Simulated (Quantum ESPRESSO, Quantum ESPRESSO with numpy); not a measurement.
# Strain and the band edges of CdBr2, part 3 of 3

Wanted: volume and shear deformation potentials of CdBr2, with elastic constants from the same runs. The cell was relaxed beforehand at this level; its volume lies 3.7 % under that of the starting entry.

Quantum ESPRESSO 7.5; DFT LDA, scalar-relativistic, plane waves, GBRV ultrasoft pseudopotentials.

So far. Step 2 (Ground state): At this level the gap is 2.55 eV on the k-mesh of the self-consistent run, which can miss the band edges. Step 3 (Effective masses): The refined gap is 2.549 eV, within a few meV of the value on the ground-state mesh.

The database entry behind the starting cell has ideal inner coordinates that were not refined, so it need not match the best structure at ambient conditions.

### Step 15. Strained cell: along z, -1 %

Input file bands.in:

```
&CONTROL
  verbosity = 'high'
  calculation   = 'bands'
  prefix        = 'x'
  outdir        = './tmp'
  pseudo_dir    = './pseudo'
/
&SYSTEM
  nbnd = 19
  ibrav       = 0
  nat         = 3
  ntyp        = 2
  ecutwfc     = 40.0
  ecutrho     = 240.0
  occupations = 'fixed'
/
&ELECTRONS
  diago_full_acc = .true.
  diago_thr_init = 1.0d-9
  conv_thr         = 1.0d-10
  mixing_beta      = 0.7
  electron_maxstep = 100
/
ATOMIC_SPECIES
 Cd    112.4140  Cd.upf
 Br     79.9040  Br.upf
CELL_PARAMETERS angstrom
     1.958595526    1.130795655    6.033817977
    -1.958595526    1.130795655    6.033817977
     0.000000000   -2.261591308    6.033817977
ATOMIC_POSITIONS crystal
 Cd     0.000000000   0.000000000   0.000000000
 Br     0.248073042   0.248073042   0.248073042
 Br     0.751926958   0.751926958   0.751926958
K_POINTS crystal
 7
   0.000000000  0.000000000  0.000000000 1
   0.000000000  0.500000000  0.500000000 1
   0.500000000  0.000000000  0.500000000 1
   0.500000000  0.500000000  0.000000000 1
   0.000000000 -0.174656142  0.174656142 1
  -0.174656142  0.000000000  0.174656142 1
  -0.174656142  0.174656142  0.000000000 1
```

Command:

```bash
> OMP_NUM_THREADS=1 mpirun -n 4 pw.x -nk 4 -in bands.in > bands.out
```

The program printed:

```text
[banner, memory and clock lines left out]
Program PWSCF v.7.5

     Atomic positions and unit cell read from directory:
     ./tmp/x.save/

     Message from routine setup:
     using ibrav=0 with symmetry is DISCOURAGED, use correct ibrav instead

     G-vector sticks info

     bravais-lattice index     =            0
     lattice parameter (alat)  =      12.1769  a.u.
     unit-cell volume          =     541.0893 (a.u.)^3
     number of atoms/cell      =            3
     number of atomic types    =            2
     number of electrons       =        26.00
[...]
12.2363  12.8011  14.4697

          k = 0.8225-0.4749 0.3560 (  2314 PWs)   bands (ev):

[...]
12.2363  12.8011  14.4697

          k = 0.0000 0.9497 0.3560 (  2314 PWs)   bands (ev):

[...]
12.2363  12.8011  14.4697

     [... levels at further points cut ...]
          k =-0.5746-0.0000 0.0000 (  2319 PWs)   bands (ev):

    -9.7216  -9.3012  -2.9039  -2.7873  -2.6924  -2.6405  -2.5767   0.5442
     1.7541   1.9630   2.9681   3.1702   4.2087   8.5616  10.6153  11.3543
    12.7407  13.5903  13.7710

     XML data file, pseudopotentials, collected wavefunctions
```

Run time: 3.6 s. Hardware: 4 MPI ranks of Arm Neoverse V1, shared host; peak memory 0.18 GiB.

From the highest filled level of the list; bands 1 to 13 are filled. Levels at the listed points:

```csv
k1,k2,k3,band 11 (eV),band 12 (eV),band 13 (eV),band 14 (eV),band 15 (eV),band 16 (eV)
0,0,0,-0.2906,-0.2906,-0.2376,2.52,4.905,7.684
0,0.5,0.5,-1.488,-0.1405,-0.039,3.064,5.25,7.346
0.5,0,0.5,-1.488,-0.1405,-0.039,3.064,5.25,7.346
0.5,0.5,0,-1.488,-0.1405,-0.039,3.064,5.25,7.346
0,-0.1747,0.1747,-1.241,-1.039,0,4.353,6.407,7.146
-0.1747,0,0.1747,-1.241,-1.039,0,4.353,6.407,7.146
-0.1747,0.1747,0,-1.241,-1.039,0,4.353,6.407,7.146
```

### Step 16. Deformation potentials

Levels of different cells share no zero. Differences between bands need none; single edges are taken against the potential at the nuclei.

This step: DFT LDA, scalar-relativistic, plane waves, GBRV ultrasoft pseudopotentials (Quantum ESPRESSO with numpy post-processing).

This step gave:

```yaml
modulus_for_uniform_scaling_voigt: 25.8 GPa
conduction_volume_potential: -2.183 eV, from the electrostatic potential at the nuclei
valence_volume_potential: -1.855 eV, from the electrostatic potential at the nuclei
longitudinal_constants: 55.8, 55.8, 26.4 GPa, along x, y and z of the run's Cartesian frame, ions relaxed
effective_acoustic_potentials: 2.25, 2.35 eV, electrons and holes, as the scattering model takes them: the volume part, with a shear part where a uniaxial potential or b and d were obtained; below cubic symmetry the r.m.s. over the strain directions that were run, each counted once
bulk_modulus: 21.7 GPa
volume_deformation_potential_of_the_gap: -0.329 eV, dE_gap/dlnV
pressure_coefficient_of_the_gap: -57.8 meV/GPa
```

Central differences at +-0.01; hydro per unit volume strain; mean over a degenerate set; potential at the nuclei: smooth potential under a Gaussian of 0.2 Å, mean over atoms; neither reference gives absolute potentials. Deformation, by row:

```csv
strain,band,point,kx (Å⁻¹),ky (Å⁻¹),kz (Å⁻¹),"dE/d(strain), from the electrostatic potential at the nuclei (eV)",the same from the deepest semicore band (eV),lowest branch less the mean (eV),highest branch less the mean (eV)
hydro,conduction,Γ,0,0,0,-2.183,-,-,-
hydro,conduction,F,-0.802,-0.463,0.344,0.722,-,-,-
hydro,valence,Γ-S_0 0.51,0.28,-0.485,0,-1.855,-,-,-
xx,conduction,Γ,0,0,0,-3.186,-,-,-
xx,conduction,F,-0.802,-0.463,0.344,1.473,-,-,-
xx,conduction,F,0,0.926,0.344,-1.358,-,-,-
xx,valence,Γ-S_0 0.51,0.28,-0.485,0,-1.535,-,-,-
xx,valence,Γ-S_0 0.51,-0.56,0,0,-0.719,-,-,-
zz,conduction,Γ,0,0,0,-0.052,-,-,-
zz,conduction,F,-0.802,-0.463,0.344,1.246,-,-,-
zz,valence,Γ-S_0 0.51,0.28,-0.485,0,-3.055,-,-,-
```

One per cent more volume, by uniform scaling, moves the gap of 2.55 eV by -3 meV.

### Step 17. What came out

```json
{
 "modulus for uniform scaling (Voigt)": "25.8 GPa",
 "conduction volume potential": "-2.183 eV, from the electrostatic potential at the nuclei",
 "valence volume potential": "-1.855 eV, from the electrostatic potential at the nuclei",
 "longitudinal constants": "55.8, 55.8, 26.4 GPa, along x, y and z of the run's Cartesian frame, ions relaxed",
 "effective acoustic potentials": "2.25, 2.35 eV, electrons and holes, as the scattering model takes them: the volume part, with a shear part where a uniaxial potential or b and d were obtained; below cubic symmetry the r.m.s. over the strain directions that were run, each counted once",
 "bulk modulus": "21.7 GPa",
 "volume deformation potential of the gap": "-0.329 eV, dE_gap/dlnV",
 "pressure coefficient of the gap": "-57.8 meV/GPa"
}
```

What this shows: The gap changes by -0.33 eV per unit of uniform volume strain, and by -58 meV per GPa of hydrostatic pressure. Uniform shrinking of the cell opens the gap. Pressure strains the axes unevenly, so the pressure coefficient follows from the strain along each axis and is not the volume potential over the bulk modulus. Differences between bands need no reference. Shifts of a single edge depend on the reference, and the one used here is not absolute. Spin–orbit coupling is left out, which can shift and split bands of the heavier elements. If the crystal is layered, the relaxed spacing and all that follows from it lack the dispersion forces that bind the layers. Below cubic symmetry pressure strains the axes unequally, so the pressure coefficient is built from the potentials along the axes and differs from −a/B.

[Launcher and loader lines and one remark on files are left out of these logs.]

[Logs are printed without paths, hosts, clocks, repeated set-up lines and the standing remarks that a program may print on its own settings, such as how far it seeks lower states.]

[Hosts, paths, dates, database ids (printed as entryN), source tags and the programs' standing remarks are cut or masked in the printed files.]
